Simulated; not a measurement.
# MnO (Manganosite, Fm-3m): phonons up a ladder of methods, part 2 of 3

Aim: how much do the phonons of MnO (Manganosite, Fm-3m) hang on the functional and the potentials, and what does each cost?

DFT PBEsol+U, scalar-relativistic, plane waves, PAW; PAW set soft_1 (the session's first sound run).

So far. Step 6 (The orders compared): The start carried on is the antiferromagnetic, q = (0.5, 0.5, 0.5) one. Step 8 (Relaxing to small forces for the phonons): The forces vanish by symmetry and the pressure is 0.007 GPa, within the tolerances set. The cell now holds 11.01 Å³/atom. Within 0.01 Å the structure now has space group R-3m, not the Fm-3m of the start.

### Step 9. Phonons at this level, U eff Mn: 3.9 eV, level PBEsol+U, PAW; PAW set soft 1

Phonons at the base level, against which the other rungs are read.

Input file input.yaml:

```yaml
crystal:
  lattice:
    - [2.2407743879, 0.0, -2.2407743879]
    - [2.2407743879, -2.2407743879, 0.0]
    - [-2.1766328073, -2.1766328073, -4.4174071951]
  atoms:
    - { symbol: Mn, position: [0.0, 0.5, 0.5], spin: -4.65 }
    - { symbol: Mn, position: [0.0, 0.0, 0.0], spin: 4.65 }
    - { symbol: O, position: [0.5, 0.25, 0.75] }
    - { symbol: O, position: [0.5, 0.75, 0.25] }
kpoints:
  mp_grid: { grid: [12, 12, 12] }
hamiltonian:
  xc: pbesol
  hubbard:
    sites: [{ species: Mn, l: d, u_eff: 3.9 }]
    projectors: ortho-atomic
  pseudopotentials: { kind: paw, paw: { folder: soft_1 }, xc_functional: pbe }
scf:
  occupations: { method: gaussian, width: 0.02 }
  convergence: { dr2_threshold: 1.0e-10 }
output:
  eigenvalues: true
  populations: true
magnetization:
  spin_polarized: true
phonons:
  method: dfpt
  dielectric: true
  rigid_motions: translations
```

Run with:

```sh
$ dft run input.yaml --threads 4 --pin off --max-ram 16384MiB --backend cpu --events-out ev --progress --plain --runs-dir out
```

Numbers of over 12 decimals in the logs are rounded to 6 here.

What it wrote:

```text
[...]
Crystal: 4 atoms, lattice volume = 44.038 Å³
Basis set: ecut = 420 eV, 845 PW (Γ), exchange–correlation on 72×72×72 points (8 copies of the dense FFT grid, shifted against one another)
Bands: 31, of which v1, the nominal top of the filled ones, is band 21 counted from 1 (20 counted from 0)
Symmetry: 12 space group operations
[...]
k-points: 189 of 1728
[...]
Starting moments: Σ|m| = 9.3 μB on 2 of 4 sites
[...]
SCF 1 converged in 12 iterations: F = -8857.428117 eV  dr2 = 1.01e-11
[...]
a single point of the input's cell can leave the moments in the input for a lower state (scf.lower_state_search): this run first made a single point of its cell. This run's own SCFs start from the density of the state that the single point found, with the moments in the input. The single point stayed on the moments in the input.
k-points: 476 of 1728 (irreducible under 2 space group operations, time reversal used)
[...]
Stability of the state it starts from, as read at its close in the collinear treatment: not read negative (Ritz values of 1 − χ₀K, real part plus size of imaginary part, from 0.81 to 0.98, by its mixing steps under the symmetry group of the SCF that read it); its run was given moments
[...]
SCF iter   3: F=-8857.428117 eV  HF=-8857.428117 eV  |F-HF|=3.27e-11  |Δ(HF+E_count)|=  4.37e-11  Δρ=1.79e-7 (↑1.79e-7 ↓1.79e-7)  dr2=3.76e-11  dr2_m=1.21e-12  M=0.000 μB ∫|m|=9.436 μB  ethr=1.00e-12  ⟨swp⟩=4.0  Hψ=55604  notcnv=0
SCF 2 converged in 3 iterations: F = -8857.428117 eV  dr2 = 3.76e-11
NSCF: frozen V_eff on 5 k-points
DFPT response loops at Γ: preconditioner auto → Resta (q_TF=auto, 2.707 Å⁻¹)  ε∞=6.1 (no band partly filled); β = 1.00, the filter's whole step (`scf.mixing.beta` (0.30) is not read by the response loops at its default; to damp them type it under 1.00, their step now; it binds the ground state too); Broyden in place of MSR1
── the response to a field inside a basis, on 12×12×12 k-points: an SCF that follows is theirs, and a resumed run solves both again ──
Bands: 22, of which v1, the nominal top of the filled ones, is band 21 counted from 1 (20 counted from 0)
k-points: 474 of 1728 (irreducible under 4 space group operations)
[...]
Eigensolver: Dense (948 Hₖ)
SCF iter   1: F=—  HF=-8857.421593 eV  |F-HF|=—  |Δ(HF+E_count)|=         —  Δρ=2.07e-4 (↑2.07e-4 ↓2.07e-4)  dr2=1.19e-5  dr2_m=1.21e-6  M=0.000 μB ∫|m|=9.435 μB  β_m=0.30  ethr=1.00e-1
[...]
SCF iter   6: F=-8857.421602 eV  HF=-8857.421602 eV  |F-HF|=1.27e-11  |Δ(HF+E_count)|=   3.74e-9  Δρ=1.63e-7 (↑1.63e-7 ↓1.63e-7)  dr2=5.43e-12  dr2_m=6.85e-12  M=0.000 μB ∫|m|=9.435 μB  ethr=1.43e-11
SCF 1 converged in 6 iterations: F = -8857.421602 eV  dr2 = 5.43e-12
[...]
SCF converged after 3 iterations
Magnetization: 0.0000 μB (21.0000 up, 21.0000 down)
Absolute magnetization: 9.4378 μB (∫|ρ↑−ρ↓|, with the PAW one-centre terms)
[...]
Per-site moments (μB) at R_I (Å): [(-4.225714, 0.917753), (4.225714, 0.917753), (1.610521155714629e-16, 0.917753), (-1.526272251838373e-16, 0.917753)]
Free energy (F): -8857.428117 eV
[...]
Internal energy: -8857.428117 eV  (E = F + TS)
E sigma→0 (E₀):  -8857.428117 eV
Fermi energy:    12.393307 eV
[...]
--- Band table (eV; the first three rows and the last of 952) ---
  k-point 0 ↑: bands = [... 17 lower, 9.8275, 9.9602, 10.9407, 10.9407, 13.2043, 16.2374, 16.2712, 16.2712, ... 6 higher]
  k-point 1 ↑: bands = [... 17 lower, 9.7631, 9.8543, 11.0027, 11.0027, 13.3460, 16.1777, 16.2665, 16.2665, ... 6 higher]
  k-point 2 ↑: bands = [... 17 lower, 9.6115, 9.6216, 11.1479, 11.1479, 13.7105, 16.0447, 16.2537, 16.2537, ... 6 higher]
  k-point 475 ↓: bands = [... 17 lower, 8.8819, 9.2918, 11.1813, 11.3130, 15.5243, 16.9720, 17.0158, 17.0746, ... 6 higher]
Occupation matrices written to <dir>
--- Phonons (Γ-DFPT): 3 representative perturbations + reference, on 476 of 1728 k-points (Σ response iterations 36) ---
  k mesh reduced under 2 symmetry operations, with k and −k counted as one. Each operation leaves every solved perturbation unchanged. A smaller set is not considered because the run has a Hubbard term
  ASR residual: 2.749e-4 → 0.000e0 eV/Å²; symmetrization residual: 6.856e-8 eV/Å²
  ASR residual per site (eV/Å²): 3.52e-5 3.52e-5 2.75e-4 2.75e-4
  Γ frequencies (cm⁻¹): 0.00 0.00 0.00 133.99 133.99 236.35 236.35 241.02 241.02 276.25 289.90 475.00
  ε∞ (high-frequency dielectric tensor):
        5.218474    -0.023111    -0.023111
       -0.023111     5.218474    -0.023111
       -0.023111    -0.023111     5.218474
  ε⁰ (static dielectric tensor: ions relaxed, cell fixed):
       22.407492    -2.344304    -2.344304
       -2.344304    22.407492    -2.344304
       -2.344304    -2.344304    22.407492
  ε⁰ − ε∞ (ionic part):
       17.189018    -2.321193    -2.321193
       -2.321193    17.189018    -2.321193
       -2.321193    -2.321193    17.189018
  softest optical mode at Γ: 133.99 cm⁻¹; the repairs (sum rule, projections) moved no ω² at Γ by more than (2.18 cm⁻¹)²
  Born effective charges Z* (e; rows j = field, columns β = displacement):
    site 0:
         2.40689   -0.05138   -0.05138
        -0.05138    2.40689   -0.05138
        -0.05138   -0.05138    2.40689
    site 1:
         2.40689   -0.05138   -0.05138
        -0.05138    2.40689   -0.05138
        -0.05138   -0.05138    2.40689
    site 2:
        -2.40689    0.05138    0.05138
         0.05138   -2.40689    0.05138
         0.05138    0.05138   -2.40689
    site 3:
        -2.40689    0.05138    0.05138
         0.05138   -2.40689    0.05138
         0.05138    0.05138   -2.40689
  Z* charge neutrality: 1.556e-3 e pre-enforcement
  solved inside a basis spanned on kpoints, on 12×12×12 k-points, its susceptibility summed on 16×14×12: ε∞ is read to err by 1.4e-2, Z* by 1.6e-2 e (field_mesh: kpoints solves on kpoints); Z* is corrected for what the basis lacks
  optical modes at Γ without the LO–TO term, one row a degenerate level:
      ω (cm⁻¹)  modes    IR ((D/Å)²/amu)
        133.99      2             0.0000
        236.35      2            45.0076
        241.02      2             0.0000
        276.25      1            19.7704
        289.90      1             0.0000
        475.00      1             0.0000
  optical modes at Γ + LO–TO along q̂ = [1.0000, 0.0000, 0.0000]:
      ω (cm⁻¹)  modes    IR ((D/Å)²/amu)
        133.99      2             0.0000
        236.35      1            22.5038
        241.02      2             0.0000
        263.84      1            20.7298
        289.90      1             0.0000
        475.00      1             0.0000
        512.80      1            21.5444
  optical modes at Γ + LO–TO along q̂ = [0.0000, 1.0000, 0.0000]:
      ω (cm⁻¹)  modes    IR ((D/Å)²/amu)
        133.99      2             0.0000
        236.35      1            22.5038
        241.02      2             0.0000
        263.84      1            20.7298
        289.90      1             0.0000
        475.00      1             0.0000
        512.80      1            21.5444
  optical modes at Γ + LO–TO along q̂ = [0.0000, 0.0000, 1.0000]:
      ω (cm⁻¹)  modes    IR ((D/Å)²/amu)
        133.99      2             0.0000
        236.35      1            22.5038
        241.02      2             0.0000
        263.84      1            20.7298
        289.90      1             0.0000
        475.00      1             0.0000
        512.80      1            21.5444
--- Löwdin populations: 4 sites ---
  site symbol       q [e]    m [muB]
     0     Mn     13.7616    -4.6984
     1     Mn     13.7616     4.6984
     2      O      7.0990    -0.0000
     3      O      7.0990    -0.0000
  spilling = 0.006636 (of n_electrons = 42.000000)
```

Run time: 11 min. Hardware: 4 threads of Arm Neoverse V1, shared host; peak memory 5.8 GiB.

Numbers from this step:

| Quantity | Value |
| --- | --- |
| site moments | -4.226, 4.226, 1.61e-16, -1.53e-16 μB |
| sum-rule residual before enforcement | 2.75e-4 eV/Å² |
| miss of the charge sum rule | 0.001556 e |
| estimated error of the dielectric tensor | 0.01359 |
| estimated error of the Born charges | 0.01608 e |
| highest optical mode at the zone centre (no LO-TO term) | 475 cm⁻¹ |
| lowest optical zone-centre mode | 134.0 cm⁻¹ |
| mean high-frequency dielectric constant | 5.218 |
| largest Born charge (third of the trace) | 2.407 e |
| mean static dielectric constant | 22.41 |
| top of the zone-centre spectrum with the field | 512.8 cm⁻¹ |

Without the LO-TO term. Patterns of degenerate modes are one choice out of their space. Modes at Γ, with each element's share of the kinetic energy:

| mode | frequency (cm⁻¹) | Mn % | O % |
| --- | --- | --- | --- |
| 1 | 0.0 | 77 | 23 |
| 2 | 0.0 | 77 | 23 |
| 3 | 0.0 | 77 | 23 |
| 4 | 134.0 | 100 | 0 |
| 5 | 134.0 | 100 | 0 |
| 6 | 236.3 | 23 | 77 |
| 7 | 236.3 | 23 | 77 |
| 8 | 241.0 | 0 | 100 |
| 9 | 241.0 | 0 | 100 |
| 10 | 276.2 | 23 | 77 |
| 11 | 289.9 | 100 | 0 |
| 12 | 475.0 | 0 | 100 |

Displacements in mode 5 (134.0 cm⁻¹), the largest set to 1:
```
Mn1  1.00 -0.91 -0.09
Mn2 -1.00  0.91  0.09
O3   0.00  0.00  0.00
O4   0.00  0.00  0.00
```

Displacements in mode 12 (475.0 cm⁻¹), the largest set to 1:
```
Mn1  0.00  0.00  0.00
Mn2  0.00  0.00  0.00
O3  -1.00 -1.00 -1.00
O4   1.00  1.00  1.00
```

Optical modes at the zone centre, without and with the macroscopic field of the longitudinal modes; each column is sorted by frequency, so a row need not hold one and the same mode. Modes with and without the field, by row:

| rank among optical modes | no field (cm⁻¹) | q along (1, 0, 0) (cm⁻¹) |
| --- | --- | --- |
| 1 | 134 | 134 |
| 2 | 134 | 134 |
| 3 | 236.3 | 236.3 |
| 4 | 236.3 | 241 |
| 5 | 241 | 241 |
| 6 | 241 | 263.8 |
| 7 | 276.2 | 289.9 |
| 8 | 289.9 | 475 |
| 9 | 475 | 512.8 |

High-frequency dielectric tensor:

```
 5.22 -0.02 -0.02
-0.02  5.22 -0.02
-0.02 -0.02  5.22
```

Born charge (rows field, columns displacement) (e), principal values of the symmetric part by kind of site:

| atom | atoms with these values | low | middle | high | mean |
| --- | --- | --- | --- | --- | --- |
| Mn1 | 2 | 2.30 | 2.46 | 2.46 | 2.41 |
| O3 | 2 | -2.46 | -2.46 | -2.30 | -2.41 |

In full for O3:

```
-2.41  0.05  0.05
 0.05 -2.41  0.05
 0.05  0.05 -2.41
```

Transverse modes. Lines of the infrared spectrum (strongest = 100):

| position (cm⁻¹) | relative intensity |
| --- | --- |
| 134 | 0.0 |
| 236 | 100 |
| 241 | 0.0 |
| 276 | 44 |
| 290 | 0.0 |
| 475 | 0.0 |

Acoustic zeros apart, the lowest mode solved is real, 134 cm⁻¹.

### Step 10. Relaxation at the next level, level PBEsol, PAW; PAW set soft 1

The Hubbard U is taken away, to see what it did. The cell is relaxed at this level first, starting from the base cell; the level goes from PBEsol+U, PAW; PAW set soft_1 to PBEsol, PAW; PAW set soft_1.

This step: DFT PBEsol, scalar-relativistic, plane waves, PAW; PAW set soft_1.

input.yaml, the sections that differ from step 9:

```yaml
hamiltonian:
  xc: pbesol
  pseudopotentials: { kind: paw, paw: { folder: soft_1 }, xc_functional: pbe }
scf:
  occupations: { method: gaussian, width: 0.02 }
output:
  forces: true
  stress: true
  eigenvalues: true
  populations: true
  write_density: true
  write_potential: true
  elf: true
  volumetric_format: npy
relax:
  adjacent_minimum: "off"
  f_tol: 0.001
  max_steps: 60
  cell: { stress_tol: 0.01 }
# crystal, kpoints, magnetization: as in step 9
# phonons: removed
```

What it wrote:

```text
[...]
Crystal: 4 atoms, lattice volume = 44.038 Å³
Basis set: ecut = 420 eV, 845 PW (Γ), exchange–correlation on 48×48×72 points (8 copies of the dense FFT grid, shifted against one another)
Bands: 31, of which v1, the nominal top of the filled ones, is band 21 counted from 1 (20 counted from 0)
Symmetry: 12 space group operations
[...]
- { symbol: Mn, position: [0.0, -1.1102230246251565e-16, 0.0] }
    - { symbol: O, position: [0.500000, 0.250000, 0.75] }
    - { symbol: O, position: [0.500000, 0.750000, 0.25] }
--- Löwdin populations: 4 sites ---
  site symbol       q [e]    m [muB]
     0     Mn     13.8642    -4.4208
     1     Mn     13.8642     4.4208
     2      O      7.0084    -0.0000
     3      O      7.0084    -0.0000
  spilling = 0.006066 (of n_electrons = 42.000000)
[key lines of the parts left out:]
SCF converged after 8 iterations
Magnetization: 0.0000 μB (21.0000 up, 21.0000 down)
Free energy (F): -8858.979253 eV
Fermi energy:    14.021917 eV
P = ⅓ Tr σ = -0.0026 GPa (-0.026 kbar)
```

It took 39 s on 4 threads; peak memory 0.63 GiB.

Step by step:

| step | energy less that of the first step (eV) | largest force component (eV/Å) | pressure (GPa) | volume (Å³) |
| --- | --- | --- | --- | --- |
| 1 | 0.0000 | 0.0000 | -7.92 | 44.04 |
| 2 | -0.0681 | 0.0000 | -2.80 | 42.38 |
| 3 | -0.0780 | 0.0000 | 0.27 | 41.53 |
| 4 | -0.0778 | 0.0000 | -0.01 | 41.60 |
| 5 | -0.0778 | 0.0000 | 0.00 | 41.60 |
| 6* | -0.0723 | 0.0000 | -0.12 | 41.60 |
| 7 | -0.0724 | 0.0000 | 0.00 | 41.56 |
| 8* | -0.0723 | 0.0000 | 0.00 | 41.56 |

Relaxation steps marked * repeat the geometry before them on a plane-wave basis chosen anew for their cell, so energy and pressure can jump there.

The run keeps the 12 symmetry operations that it works with, so distortions that break them were not tested.

| conventional cell, symmetrised | before | after | change |
| --- | --- | --- | --- |
| a (Å) | 3.169 | 3.146 | -0.7 % |
| b (Å) | 3.169 | 3.146 | -0.7 % |
| c (Å) | 7.596 | 7.274 | -4.2 % |
| volume (Å³/atom) | 11.01 | 10.39 | -5.6 % |

The relaxed structure:

```xyz
4
Lattice="2.2244 0.0000 -2.2244 2.2244 -2.2244 0.0000 -2.0585 -2.0585 -4.2829" Properties=species:S:1:pos:R:3 pbc="T T T"
Mn    0.0830   -2.1414   -2.1414
Mn    0.0000    0.0000    0.0000
O     0.1244   -2.0999   -4.3243
O     2.2659   -2.1829   -2.1829
```

This step gave:

| Quantity | Value |
| --- | --- |
| absolute magnetization | 8.875 μB |
| site moments | -3.963, 3.963, 1.05e-16, -9.62e-17 μB |
| pressure | -0.002558 GPa |
| gap on the k-mesh | 0.8581 eV |
| volume per atom | 10.39 Å³ |
| gap by spin | 0.8581, 0.8581 eV |
| direct gap on mesh | 1.143 eV |

Spin density in the bc plane at fractional x = 0.000, with atoms of Mn within 0.2 Å of it.

Ten even steps from '0' (-9.6 e/Å³) to '9' (9.6 e/Å³):
```
8765555555555567
6655555555555556
5555555555555555
5555555545555555
5555555444555555
5555544444445555
5555444444444555
5544444444444445
5444444444444444
4444444444444444
4444444333444444
4444443212344444
4444443101344444
4444443212344444
4444444333444444
4444444444444444
5444444444444444
5544444444444445
5555444444444555
5555544444445555
5555555444555555
5555555545555555
5555555555555555
6655555555555556
8765555555555567
9865555555555568
```
Columns run along b (3.1 Å), rows up along c (5.2 Å). Atoms in or near the plane, at fractional coordinates: Mn at (0.50, 0.50), Mn at (0.00, 0.00).

ELF in the bc plane at fractional x = 0.000, with atoms of Mn within 0.2 Å of it. It is the smooth field of the valence electrons, not physical close to the nuclei.

Ten even steps from '0' (0.09) to '9' (0.81):
```
9875200000002578
7753100000001357
5532000000000235
2210000111000012
0000000111000000
0000000000000000
0000000000000000
1100000000000001
1100001222100001
0000023555320000
0000135777531000
0000257898752000
0000257999752000
0000257898752000
0000135777531000
0000023555320000
1100001222100001
1100000000000001
0000000000000000
0000000000000000
0000000111000000
2210000111000012
5532000000000235
7753100000001357
9875200000002578
9975200000002579
```
Columns run along b (3.1 Å), rows up along c (5.2 Å). Atoms in or near the plane, at fractional coordinates: Mn at (0.50, 0.50), Mn at (0.00, 0.00).

Valence density in the bc plane at fractional x = 0.000, with atoms of Mn within 0.2 Å of it. It is the smooth field of the valence electrons, not physical close to the nuclei.

Values in e/Å³, 23 rows by 16 columns, each cell a mean:
```
23 18  9  3  1  0  0  0  0  0  0  0  1  3  9 18
10  8  4  2  1  0  0  0  0  0  0  0  1  2  4  8
 3  2  1  1  0  0  0  0  0  0  0  0  0  1  1  2
 1  1  0  0  0  0  0  0  0  0  0  0  0  0  0  1
 0  0  0  0  0  0  0  0  0  0  0  0  0  0  0  0
 0  0  0  0  0  0  0  0  0  0  0  0  0  0  0  0
 0  0  0  0  0  0  0  0  0  0  0  0  0  0  0  0
 0  0  0  0  0  0  1  1  1  1  1  0  0  0  0  0
 0  0  0  0  0  1  2  4  5  4  2  1  0  0  0  0
 0  0  0  0  1  2  6 12 15 12  6  2  1  0  0  0
 0  0  0  0  1  4 10 21 27 21 10  4  1  0  0  0
 0  0  0  0  1  4 11 22 27 22 11  4  1  0  0  0
 0  0  0  0  1  2  7 13 16 13  7  2  1  0  0  0
 0  0  0  0  0  1  3  5  6  5  3  1  0  0  0  0
 0  0  0  0  0  0  1  1  1  1  1  0  0  0  0  0
 0  0  0  0  0  0  0  0  0  0  0  0  0  0  0  0
 0  0  0  0  0  0  0  0  0  0  0  0  0  0  0  0
 0  0  0  0  0  0  0  0  0  0  0  0  0  0  0  0
 1  1  0  0  0  0  0  0  0  0  0  0  0  0  0  1
 3  2  1  1  0  0  0  0  0  0  0  0  0  1  1  2
 9  7  4  1  0  0  0  0  0  0  0  0  0  1  4  7
21 17  8  3  1  0  0  0  0  0  0  0  1  3  8 17
30 24 12  4  1  0  0  0  0  0  0  0  1  4 12 24
```
Columns run along b (3.1 Å), rows up along c (5.2 Å). Atoms in or near the plane, at fractional coordinates: Mn at (0.50, 0.50), Mn at (0.00, 0.00).

The volume is 10.39 Å³/atom, -5.6 % against the base level.

### Step 11. Phonons at this level, level PBEsol, PAW; PAW set soft 1

Phonons at this level's own cell.

input.yaml, the sections that differ from step 10:

```yaml
crystal:
  lattice:
    - [2.2243823847, 0.0, -2.2243823847]
    - [2.2243823847, -2.2243823847, 0.0]
    - [-2.0584692779, -2.0584692779, -4.2828516625]
  atoms:
    - { symbol: Mn, position: [0.0, 0.5, 0.5], spin: -4.36 }
    - { symbol: Mn, position: [0.0, 0.0, 0.0], spin: 4.36 }
    - { symbol: O, position: [0.5, 0.25, 0.75] }
    - { symbol: O, position: [0.5, 0.75, 0.25] }
output:
  eigenvalues: true
  populations: true
phonons:
  method: dfpt
  dielectric: true
  rigid_motions: translations
# kpoints, hamiltonian, scf, magnetization: as in step 10
# relax: removed
```

What it wrote:

```text
[...]
Crystal: 4 atoms, lattice volume = 41.561 Å³
Basis set: ecut = 420 eV, 815 PW (Γ), exchange–correlation on 72×72×72 points (8 copies of the dense FFT grid, shifted against one another)
Bands: 31, of which v1, the nominal top of the filled ones, is band 21 counted from 1 (20 counted from 0)
Symmetry: 12 space group operations
[...]
k-points: 189 of 1728
[...]
ω (cm⁻¹)  modes    IR ((D/Å)²/amu)
[...]
227.79      1             0.0000
        228.16      1            24.5198
        423.27      1            25.0260
        431.06      1             0.0000
--- Löwdin populations: 4 sites ---
  site symbol       q [e]    m [muB]
     0     Mn     13.8642    -4.4208
     1     Mn     13.8642     4.4208
     2      O      7.0084     0.0000
     3      O      7.0084     0.0000
  spilling = 0.006066 (of n_electrons = 42.000000)
[key lines of the parts left out:]
SCF converged after 5 iterations
Magnetization: 0.0000 μB (21.0000 up, 21.0000 down)
Free energy (F): -8858.979253 eV
Fermi energy:    14.021917 eV
```

It took 6.1 min on 4 threads; peak memory 4.5 GiB.

Without the LO-TO term. Patterns of degenerate modes are one choice out of their space. Modes at Γ, with each element's share of the kinetic energy:

| mode | frequency (cm⁻¹) | Mn % | O % |
| --- | --- | --- | --- |
| 1 | 0.0 | 77 | 23 |
| 2 | 0.0 | 77 | 23 |
| 3 | 0.0 | 77 | 23 |
| 4 | 28.4 | 23 | 77 |
| 5 | 28.4 | 23 | 77 |
| 6 | 88.5 | 100 | 0 |
| 7 | 88.5 | 100 | 0 |
| 8 | 156.3 | 0 | 100 |
| 9 | 156.3 | 0 | 100 |
| 10 | 227.8 | 100 | 0 |
| 11 | 280.6 | 23 | 77 |
| 12 | 431.1 | 0 | 100 |

Displacements in mode 4 (28.4 cm⁻¹), the largest set to 1:
```
Mn1  0.01 -0.29  0.28
Mn2  0.01 -0.29  0.28
O3  -0.03  1.00 -0.97
O4  -0.03  1.00 -0.97
```

Displacements in mode 6 (88.5 cm⁻¹), the largest set to 1:
```
Mn1 -0.02  1.00 -0.98
Mn2  0.02 -1.00  0.98
O3   0.00  0.00  0.00
O4   0.00  0.00  0.00
```

The highest optical mode at the zone centre (no LO-TO term) is 431.1 cm⁻¹, -43.9 cm⁻¹ against the base run, at a volume -5.6 % from the base. Acoustic zeros apart, the lowest mode solved is real, 28.4 cm⁻¹.

(Continued in part 3 of 3.)

[Logs are printed without paths, hosts, clocks, repeated set-up lines and the standing remarks that a program may print on its own settings, such as how far it seeks lower states.]

[Hosts, paths, dates, database ids (printed as entryN), source tags and the programs' standing remarks are cut or masked in the printed files.]
